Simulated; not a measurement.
# Deformation potentials of ZrO2 (P2_1/c) by GW

Wanted: gap changes of ZrO2 (P2_1/c) under several strains (per length; ions relaxed at each).

Method: a semilocal functional, HSE06 and G0W0, plane waves, PAW.

## 1. Starting point

The structure is monoclinic, space group P2_1/c (No. 14). Conventional cell: a = 5.149 Å, b = 5.202 Å, c = 5.323 Å, α = 90.00°, β = 99.16°, γ = 90.00°. Nearest to Zr lie 7 O at 2.05 to 2.26 Å. Nearest to O lie 4 Zr at 2.15 to 2.26 Å. Nearest to O lie 3 Zr at 2.05 to 2.17 Å. Farther neighbours and most contacts between anions are not listed.

The cell is from the Crystallography Open Database; the positions were relaxed with PBE.

## 2. Unstrained: PBE

This step: DFT, PBE, plane waves, PAW; PAW set soft_1.

input.yaml reads:

```yaml
crystal:
  lattice:
    - [5.1487, 0.0, 0.0]
    - [0.0, 5.2023, 0.0]
    - [-0.8477618041, 0.0, 5.2551587544]
  atoms:
    - { symbol: Zr, position: [0.2765588138, 0.0421757143, 0.2098110067] }
    - { symbol: Zr, position: [0.7234411862, 0.5421757143, 0.2901889933] }
    - { symbol: Zr, position: [0.7234411862, 0.9578242857, 0.7901889933] }
    - { symbol: Zr, position: [0.2765588138, 0.4578242857, 0.7098110067] }
    - { symbol: O, position: [0.4482688306, 0.7575680932, 0.4787062002] }
    - { symbol: O, position: [0.5517311694, 0.2575680932, 0.0212937998] }
    - { symbol: O, position: [0.5517311694, 0.2424319068, 0.5212937998] }
    - { symbol: O, position: [0.4482688306, 0.7424319068, 0.9787062002] }
    - { symbol: O, position: [0.0700971526, 0.3352142425, 0.3422770667] }
    - { symbol: O, position: [0.9299028474, 0.8352142425, 0.1577229333] }
    - { symbol: O, position: [0.9299028474, 0.6647857575, 0.6577229333] }
    - { symbol: O, position: [0.0700971526, 0.1647857575, 0.8422770667] }
kpoints:
  mp_grid: { grid: [4, 4, 4] }
  band_path:
    path:
      - [0.0, 0.0, 0.0]
      - [0.0, 0.5, 0.0]
      - [0.0, 0.5, 0.5]
      - [0.0, 0.0, 0.5]
      - [-0.5, 0.0, 0.5]
      - [-0.5, 0.5, 0.5]
      - [-0.5, 0.5, 0.0]
      - [-0.5, 0.0, 0.0]
    npoints: 1
hamiltonian:
  xc: pbe
  pseudopotentials: { kind: paw, paw: { folder: soft_1 } }
scf:
  occupations: { method: fermi_dirac, width: 0.02 }
  n_extra_bands: 8
output:
  eigenvalues: true
```

Command:

```bash
> dft run input.yaml --threads 4 --pin off --max-ram 138240MiB --backend cuda --events-out ev --progress --plain --runs-dir out --devices 1 --max-vram 26GiB
```

Numbers of over 12 decimals in the logs are rounded to 6 here.

The log of the run:

```text
scf.n_extra_bands = 8 over 48 filled bands (N_el = 96.0): the run solves 56 bands
GPUs: using 1 of 1 available (devices: 1).
Engine: dft, x86_64-unknown-linux-gnu
Pseudopotentials: kind: paw
Pseudopotential: Zr, paw, valence charge 12, recommended cutoff 420 eV (normal), soft_1/Zr.paw
Pseudopotential: O, paw, valence charge 6, recommended cutoff 420 eV (normal), soft_1/O.paw
Functional definition: PBE
  parameter kappa = 0.804
  parameter beta = 0.066725
  exchange = pbe_x(kappa = kappa, mu = beta*pi^2/3)
  correlation = pbe_c(beta = beta)
device memory: the entry about to start is reckoned to put 2.9 GiB on a device that reports 53.3 GiB free (of which the cap on the GPU budget leaves the run 26.0 GiB)
GPU FFT provider: cuFFT
GPU libraries: cuBLAS 13.8.2, cuFFT 12.4.0, cuSOLVER 12.3.4
Crystal: 12 atoms, lattice volume = 140.760 Å³
Basis set: ecut = 420 eV, 2755 PW (Γ)
Bands: 56, of which v1, the nominal top of the filled ones, is band 48 counted from 1 (47 counted from 0)
Symmetry: 4 space group operations
Space group: P21/c (ITA 14), of the structure as read, at distance tolerance 5.2e-5 Å
k-points: 30 of 64
Non-local potential: Zr, projectors of the file, l = 0: 3, l = 1: 2, l = 2: 2, l = 3: 1
Non-local potential: O, projectors of the file, l = 0: 2, l = 1: 2, l = 2: 1
PAW form: soft (Blöchl's): semilocal exchange-correlation on the pseudo side does not see the compensation charge
PAW one-centre angular grid: Zr, 590 points (default); XC on 64 Gauss nodes
PAW one-centre angular grid: O, 110 points (default); XC on 64 Gauss nodes
Initial density: superposition of atomic densities (chi_scale 0.1, normalization cell, long waves kept (reshape's long-wave potential 0.02 eV rms))
Initial wavefunctions: pseudopotential atomic-orbital guess
GPU buffer pool allocated for 46656 grid points (all kernels)
GPU transforms: local potential and band sums: pruned to the plane-wave sphere, on 36×36×36
Functional: x = pbe(κ = 0.804, μ = 0.219515), c = pbe(β = 0.066725)
SCF iter   1: F=—  HF=-21296.687077 eV  |F-HF|=—  |Δ(HF+E_count)|=         —  Δρ=5.66e-2  dr2=4.44e0  ethr=3.10e-3  ⟨swp⟩=5.5  Hψ=5808  notcnv=0
preconditioner: auto → Resta (q_TF=auto, 2.560 Å⁻¹)  ε∞=4.2  [insulator: Δε(μ)=3.678 eV  Ē_g=16.381 eV  σ=0.020 eV  W_gap=1.00  n_scr=34 (ndim 8)  ℏωp=29.4 eV  f_vac=0.000  D(μ)=0.00/eV (n_scr^D=0)  ε∞_Penn≈4.2]
SCF iter   2: F=—  HF=-21296.275036 eV  |F-HF|=—  |Δ(HF+E_count)|=   4.12e-1  Δρ=3.29e-2  dr2=1.26e0  ethr=3.10e-3  ⟨swp⟩=2.0  Hψ=2793  notcnv=0  defer=120
SCF iter   3: F=—  HF=-21296.256497 eV  |F-HF|=—  |Δ(HF+E_count)|=   1.85e-2  Δρ=1.56e-2  dr2=4.20e-1  ethr=1.31e-3  ⟨swp⟩=2.0  Hψ=2400  notcnv=0  defer=120
SCF iter   4: F=—  HF=-21296.210865 eV  |F-HF|=—  |Δ(HF+E_count)|=   4.56e-2  Δρ=3.56e-3  dr2=1.53e-2  ethr=4.38e-4  ⟨swp⟩=2.0  Hψ=2914  notcnv=0  defer=120
SCF iter   5: F=—  HF=-21296.225120 eV  |F-HF|=—  |Δ(HF+E_count)|=   1.43e-2  Δρ=2.20e-3  dr2=5.63e-3  ethr=1.59e-5  ⟨swp⟩=2.2  Hψ=2644  notcnv=0  defer=120
SCF iter   6: F=—  HF=-21296.224793 eV  |F-HF|=—  |Δ(HF+E_count)|=   3.26e-4  Δρ=5.36e-4  dr2=3.94e-4  ethr=5.86e-6  ⟨swp⟩=2.0  Hψ=2604  notcnv=0  defer=120
SCF iter   7: F=—  HF=-21296.224970 eV  |F-HF|=—  |Δ(HF+E_count)|=   1.77e-4  Δρ=1.13e-4  dr2=1.61e-5  ethr=4.11e-7  ⟨swp⟩=2.4  Hψ=2623  notcnv=0  defer=120
SCF iter   8: F=—  HF=-21296.225416 eV  |F-HF|=—  |Δ(HF+E_count)|=   4.46e-4  Δρ=2.49e-5  dr2=9.00e-7  ethr=1.68e-8  ⟨swp⟩=2.6  Hψ=2981  notcnv=0  defer=120
SCF iter   9: F=-21296.225418 eV  HF=-21296.225418 eV  |F-HF|=1.87e-8  |Δ(HF+E_count)|=   1.44e-6  Δρ=5.43e-6  dr2=3.89e-8  ethr=1.04e-10  ⟨swp⟩=11.9  Hψ=6058  notcnv=0
SCF 1 converged in 9 iterations: F = -21296.225418 eV  dr2 = 3.89e-8
[...]
device memory: the entry about to start is reckoned to put 3.0 GiB on a device that reports 53.3 GiB free (of which the cap on the GPU budget leaves the run 26.0 GiB)
NSCF: frozen V_eff on 8 k-points
SCF converged after 9 iterations
Free energy (F): -21296.225418 eV
Harris-Foulkes:  -21296.225418 eV  (|F-HF|=1.87e-8)
Internal energy: -21296.225418 eV  (E = F + TS)
E sigma→0 (E₀):  -21296.225418 eV
Fermi energy:    12.293658 eV
--- Per-component energies (eV) ---
  E_band       = -367.396054
  E_kinetic    = 2624.369614
  E_local      = -4963.735045  (includes V_loc(G=0)·N_el)
  E_nonlocal   = 705.878159
  E_hartree    = 1730.482542
  E_xc         = -1200.404777
  E_vxc        = -1473.568555  (∫ρ·V_xc dr)
  E_paw        = -13155.033332  (= ΣΔE_a)
  E_vpaw       = -721.314927  (= ΣTr[D̂ρ^β])
  E_aug_tail   = 0.006128  (compensation charges beyond the density's cutoff)
  E_ewald      = -7037.788708
  E_smearing   = -0.000000  (= −TS)
  E_closure    = -0.000000  (closes the sum)
  Σ components = -21296.225418   (vs F -21296.225418, Δ=0.00e0)
--- Band table (eV; the first three rows and the last of 30) ---
  k-point 0: bands = [... 44 lower, 9.8384, 9.9926, 10.2483, 10.4581, 14.4877, 14.8622, 15.1474, 15.4175, ... 4 higher]
  k-point 1: bands = [... 44 lower, 9.8247, 9.9299, 10.0883, 10.2443, 14.5672, 14.8869, 14.9125, 15.2954, ... 4 higher]
  k-point 2: bands = [... 44 lower, 9.7263, 9.7263, 10.0173, 10.0173, 14.7357, 14.7357, 15.0105, 15.0105, ... 4 higher]
  k-point 29: bands = [... 44 lower, 9.4426, 9.4426, 9.7764, 9.7764, 14.6115, 14.6115, 15.1266, 15.1266, ... 4 higher]
```

Run time: 4.9 s. Hardware: 1 × NVIDIA H100 80GB HBM3 (shared by 3 runs) with 4 threads of AMD EPYC 7R13 (Zen 3), shared host; peak memory 0.91 GiB; 4.1 s of CPU time.

Reading the cycles: dr2 is the Hartree energy of the density residual (eV), the measure of convergence; HF is the Harris–Foulkes estimate of the energy, which meets the free energy F at convergence.

Numbers from this step:

```
gap                  : 3.666 eV
valence top at       : Γ
conduction bottom at : Y_2
least direct gap     : 3.736 eV
```

The gap is indirect, with the least direct gap 0.07 eV higher.

## 3. Unstrained: G0W0

Now the one-shot GW correction: screening in the RPA, then the self-energy of the levels asked for. This step takes PAW set soft_1 files.

This step: G0W0 on PBE, plane waves, PAW; PAW set soft_1.

input.yaml, as its differences from that of step 2:

```diff
@@ -19,14 +19,3 @@
 kpoints:
-  mp_grid: { grid: [4, 4, 4] }
-  band_path:
-    path:
-      - [0.0, 0.0, 0.0]
-      - [0.0, 0.5, 0.0]
-      - [0.0, 0.5, 0.5]
-      - [0.0, 0.0, 0.5]
-      - [-0.5, 0.0, 0.5]
-      - [-0.5, 0.5, 0.5]
-      - [-0.5, 0.5, 0.0]
-      - [-0.5, 0.0, 0.0]
-    npoints: 1
+  mp_grid: { grid: [2, 2, 2] }
 hamiltonian:
@@ -35,5 +24,8 @@
 scf:
-  occupations: { method: fermi_dirac, width: 0.02 }
-  n_extra_bands: 8
-output:
-  eigenvalues: true
+  occupations: { method: fixed }
+gw:
+  n_empty_bands: 529
+  ecut_chi: 140
+  qp_bands: [v4, c4]
+  qp_kpoints: band_edges
+  screening: { model: contour_deformation }
```

The log of the run:

```text
GPUs: using 1 of 1 available (devices: 1).
[...]
GPU FFT provider: cuFFT
GPU libraries: cuBLAS 13.8.2, cuFFT 12.4.0, cuSOLVER 12.3.4
Crystal: 12 atoms, lattice volume = 140.760 Å³
Basis set: ecut = 420 eV, 2755 PW (Γ)
Bands: 60, of which v1, the nominal top of the filled ones, is band 48 counted from 1 (47 counted from 0)
Symmetry: 4 space group operations
[...]
k-points: 8
[...]
GPU buffer pool allocated for 46656 grid points (all kernels)
[...]
SCF iter   1: F=—  HF=-21296.662760 eV  |F-HF|=—  |Δ(HF+E_count)|=         —  Δρ=5.68e-2  dr2=4.47e0  ethr=3.10e-3  ⟨swp⟩=3.5  Hψ=1596  notcnv=0  defer=61
[...]
SCF iter   9: F=-21296.193564 eV  HF=-21296.193564 eV  |F-HF|=1.59e-8  |Δ(HF+E_count)|=   1.29e-6  Δρ=4.84e-6  dr2=2.98e-8  ethr=1.04e-10  ⟨swp⟩=12.9  Hψ=1967  notcnv=0
SCF 1 converged in 9 iterations: F = -21296.193564 eV  dr2 = 2.98e-8
[...]
NSCF: frozen V_eff on 8 k-points
[...]
G₀W₀ screening: q 1/8
[... further progress lines ...]
[...]
SCF converged after 9 iterations
Free energy (F): -21296.193564 eV
[...]
Internal energy: -21296.193564 eV  (E = F + TS)
E sigma→0 (E₀):  -21296.193564 eV
Fermi energy:    10.463534 eV
[...]
--- Band table (eV; the first three rows and the last of 8) ---
  k-point 0: bands = [... 44 lower, 9.8428, 9.9969, 10.2533, 10.4635, 14.4885, 14.8626, 15.1484, 15.4183, ... 8 higher]
  k-point 1: bands = [... 44 lower, 9.7301, 9.7301, 10.0223, 10.0223, 14.7369, 14.7369, 15.0111, 15.0111, ... 8 higher]
  k-point 2: bands = [... 44 lower, 9.6363, 9.6363, 10.0341, 10.0341, 14.9859, 14.9859, 15.3866, 15.3866, ... 8 higher]
  k-point 7: bands = [... 44 lower, 9.4468, 9.4468, 9.7811, 9.7811, 14.6126, 14.6126, 15.1273, 15.1273, ... 8 higher]
--- G₀W₀: contour deformation, 6 samples at zero and on the imaginary axis and 1 off it, 8 q-points, 529 empty bands' worth ---
  eigenvalues of the whole cell's RPA ε∞ on this k-mesh (on a slab, of 1 + 4πα/V) = 4.8008, 5.2225, 5.2381; static W/v taken at q = 0 is 0.196637
  bands read: the sum over 577 bands ends inside a degenerate multiplet in 6 slots, whose members it reads at an even weight; the widest, k=1: bands 577 to 578 (counted from 1) at 1/2 each
  gw.qp_kpoints: band_edges: 8 of 8 stored k-points solved, in 1 pass; an edge of the gap read off the rows below is read off those points alone
    ik  band        ε_KS         Σx   Σc(E_QP)       V_xc       Z   E_QP_lin       E_QP  E_QP is
     0    45      9.8428   -25.7133     4.5252   -20.6051  0.7520     9.2554     9.2599  root
     0    46      9.9969   -26.3267     4.5529   -21.1964  0.7571     9.4154     9.4195  root
     0    47     10.2533   -26.4680     4.5903   -21.3175  0.7563     9.6893     9.6931  root
     0    48     10.4635   -25.8425     4.6841   -20.5982  0.7459     9.8991     9.9033  root
     0    49     14.4885   -10.1355    -5.2126   -16.2053  0.8037    15.3536    15.3457  root
     0    50     14.8626   -10.8693    -5.6178   -17.5037  0.7955    15.8917    15.8791  root
     0    51     15.1484   -11.2886    -5.2518   -17.5087  0.7918    16.1280    16.1167  root
     0    52     15.4183   -11.2477    -5.6489   -17.9316  0.7863    16.4676    16.4532  root
[...]
7    49     14.6126   -11.1524    -5.0303   -17.0912  0.7964    15.5301    15.5211  root
     7    50     14.6126   -11.1524    -5.0303   -17.0912  0.7964    15.5301    15.5211  root
     7    51     15.1273   -10.9571    -5.3418   -17.2578  0.7952    16.0971    16.0862  root
     7    52     15.1273   -10.9571    -5.3418   -17.2578  0.7952    16.0971    16.0862  root
```

Wall time 15 s (1 × NVIDIA H100 80GB HBM3 (shared by 3 runs) with 4 threads); peak memory 1.6 GiB.

Numbers from this step:

- bands summed: 577
- RPA ε∞ on this mesh (eigenvalues): 4.801, 5.223, 5.238
- plane waves in the screening matrix: 515
- q-points in the mesh: 8
- G0W0 gap on the mesh: 5.111 eV
- k of the valence top: 0, 0, 0
- k of the conduction bottom: -0.5, 0, 0
- starting gap on the mesh: 3.662 eV
- Z at the valence top: 0.7459
- Z at the conduction bottom: 0.8012
- least direct G0W0 gap on the computed points: 5.189 eV

The gap on the mesh goes from 3.66 eV to 5.11 eV, a correction of +1.45 eV. Between the two edge states, bare exchange in place of the xc potential would open the gap by 11.13 eV, and correlation takes back 9.68 eV.

## 4. Unstrained: HSE06

HSE06 mixes in a quarter of exact exchange at short range. Exchange couples all pairs of k points, which makes a full band path dear, so levels are read on the mesh and at chosen points.

This step: DFT, HSE06, plane waves, PAW; PAW set soft_1.

input.yaml, as its differences from that of step 3:

```diff
@@ -19,5 +19,16 @@
 kpoints:
-  mp_grid: { grid: [2, 2, 2] }
+  mp_grid: { grid: [4, 4, 4] }
+  band_path:
+    path:
+      - [0.0, 0.0, 0.0]
+      - [0.0, 0.5, 0.0]
+      - [0.0, 0.5, 0.5]
+      - [0.0, 0.0, 0.5]
+      - [-0.5, 0.0, 0.5]
+      - [-0.5, 0.5, 0.5]
+      - [-0.5, 0.5, 0.0]
+      - [-0.5, 0.0, 0.0]
+    npoints: 1
 hamiltonian:
-  xc: pbe
+  xc: hse06
   pseudopotentials: { kind: paw, paw: { folder: soft_1 } }
@@ -25,7 +36,4 @@
   occupations: { method: fixed }
-gw:
-  n_empty_bands: 529
-  ecut_chi: 140
-  qp_bands: [v4, c4]
-  qp_kpoints: band_edges
-  screening: { model: contour_deformation }
+  n_extra_bands: 8
+output:
+  eigenvalues: true
```

The log of the run:

```text
[...]
GPUs: using 1 of 1 available (devices: 1).
[...]
davidson cushion auto → on  (no smearing: the cushion is to keep the highest requested band from converging to the state above it; pin scf.eigensolver.cushion to override)
[...]
GPU FFT provider: cuFFT
GPU libraries: cuBLAS 13.8.2, cuFFT 12.4.0, cuSOLVER 12.3.4
Crystal: 12 atoms, lattice volume = 140.760 Å³
Basis set: ecut = 420 eV, 2755 PW (Γ)
Bands: 56, of which v1, the nominal top of the filled ones, is band 48 counted from 1 (47 counted from 0)
Symmetry: 4 space group operations
[...]
k-points: 30 of 64
[...]
GPU buffer pool allocated for 46656 grid points (all kernels)
[...]
SCF iter   1: F=—  HF=-21296.451325 eV  |F-HF|=—  |Δ(HF+E_count)|=         —  Δρ=5.54e-2  dr2=4.36e0  ethr=1.00e-1  ⟨swp⟩=3.0  Hψ=5066  notcnv=0
[...]
SCF iter   6: F=-21296.237664 eV  HF=-21296.237640 eV  |F-HF|=2.33e-5  |Δ(HF+E_count)|=   2.71e-3  Δρ=5.37e-4  dr2=2.08e-4  ethr=1.80e-5  ⟨swp⟩=3.0  Hψ=4224  notcnv=0
SCF 1 stopped early in 6 iterations: F = -21296.237664 eV  dr2 = 2.08e-4
[...]
GPU FFT provider: cuFFT
GPU libraries: cuBLAS 13.8.2, cuFFT 12.4.0, cuSOLVER 12.3.4
[...]
GPU buffer pool allocated for 46656 grid points (all kernels)
[...]
Exchange kernel: α = 0.2500, screened, ω = 0.2079 Å⁻¹, Wigner–Seitz truncation, v(0) = 1045.9460 eV·Å³, q-mesh 4×4×4, nearest image of the exchange supercell L = 20.59 Å, pair-density grid 30×30×30, without the augmentation charges, whose exchange is taken in its separable form by FFT convolution over the k-point mesh (sized by the pseudopotential files, 36×36×36 at the most), smooth part of the exact exchange by density-matrix convolution in up to 5.19 GiB of GPU memory as planned if the GPU has room (build and FFT work areas not counted)
Frozen-core exchange: fock
SCF iter   1: F=—  HF=-21304.926153 eV  |F-HF|=—  |Δ(HF+E_count)|=         —  Δρ=1.31e-2  dr2=3.87e-1  ethr=2.16e-6  ⟨swp⟩=6.6  Hψ=8761  notcnv=0
[...]
SCF iter   7: F=-21304.855559 eV  HF=-21304.855576 eV  |F-HF|=1.73e-5  |Δ(HF+E_count)|=   3.07e-5  Δρ=1.11e-4  dr2=2.03e-5  ethr=1.29e-7  ⟨swp⟩=2.4  Hψ=3741  notcnv=0
SCF 2 stopped early in 7 iterations: F = -21304.855559 eV  dr2 = 2.03e-5
[...]
hybrid outer 1: dexx = +7.375e-2 eV, tail = 1.14e-4 eV
GPU FFT provider: cuFFT
GPU libraries: cuBLAS 13.8.2, cuFFT 12.4.0, cuSOLVER 12.3.4
GPU buffer pool allocated for 46656 grid points (all kernels)
[...]
Frozen-core exchange: fock
SCF iter   1: F=—  HF=-21304.854993 eV  |F-HF|=—  |Δ(HF+E_count)|=         —  Δρ=3.79e-5  dr2=9.94e-7  ethr=5.93e-7  ⟨swp⟩=3.1  Hψ=3843  notcnv=0
[...]
SCF iter   4: F=-21304.854998 eV  HF=-21304.854998 eV  |F-HF|=9.00e-9  |Δ(HF+E_count)|=   7.11e-9  Δρ=2.61e-6  dr2=2.49e-8  ethr=1.08e-10  ⟨swp⟩=3.3  Hψ=4784  notcnv=0
SCF 3 converged in 4 iterations: F = -21304.854998 eV  dr2 = 2.49e-8
[...]
hybrid outer 2: dexx = +3.240e-6 eV, tail = 6.60e-8 eV, Δε = 2.51e-3 eV (about 6.43e-5 eV left of the loop's levels)
the search or the solves at the SCF's close seem to have found levels that the self-consistency loop had missed (the run counts 2). By its estimate they hold under 1e-12 electrons; where the run keeps them, the occupations were computed again with them
[...]
hybrid SCF converged: 2 outer / 11 inner (+6 warm-up), last move |dexx| = 3.24e-6 eV, tail = 6.60e-8 eV
Stability not checked: this state was not tested for a lower state beside it, because the functional holds exact exchange (a hybrid, or Hartree-Fock), whose exchange loop this test does not read (fock_operator; see scf.lower_state_search)
Free energy (F): -21304.854998 eV
Frozen-core exchange: fock
[...]
Internal energy: -21304.854998 eV  (E = F + TS)
E sigma→0 (E₀):  -21304.854998 eV
Fermi energy:    9.431787 eV
[...]
--- Band table (eV; the first three rows and the last of 30) ---
  k-point 0: bands = [... 44 lower, 8.7779, 8.9199, 9.1893, 9.4318, 15.0315, 15.4833, 15.7417, 16.0815, ... 4 higher]
  k-point 1: bands = [... 44 lower, 8.7225, 8.8505, 9.0203, 9.2053, 15.1161, 15.4945, 15.5054, 15.9522, ... 4 higher]
  k-point 2: bands = [... 44 lower, 8.6043, 8.6043, 8.9489, 8.9489, 15.2980, 15.2980, 15.6375, 15.6375, ... 4 higher]
  k-point 29: bands = [... 44 lower, 8.3382, 8.3382, 8.6851, 8.6851, 15.1621, 15.1621, 15.7167, 15.7167, ... 4 higher]
```

Run time: 43 s. Hardware: 1 × NVIDIA H100 80GB HBM3 (shared by 3 runs) with 4 threads; peak memory 1.8 GiB; 86 s of CPU time.

This step gave:

| Quantity | Value |
| --- | --- |
| gap | 5.209 eV |
| valence top at | Γ |
| conduction bottom at | Y_2 |
| least direct gap | 5.282 eV |
| exact-exchange fraction | 0.25 |

The gap stands +1.54 eV against PBE.

[end of part 1 of 4]

[Paths, hosts, dates, memory and timing lines, banners, echoed tables and standing remarks are left out of the program output.]

[Logs are printed without paths, hosts, clocks, repeated set-up lines and the standing remarks that a program may print on its own settings, such as how far it seeks lower states.]

[Runs of the session that timed out or met a known fault of the program may be left out.]

[Cells called generated may have been cut or substituted from an entry of the Crystallography Open Database or the Materials Project.]

[Hosts, paths, dates, database ids (printed as entryN), source tags and the programs' standing remarks are cut or masked in the printed files.]
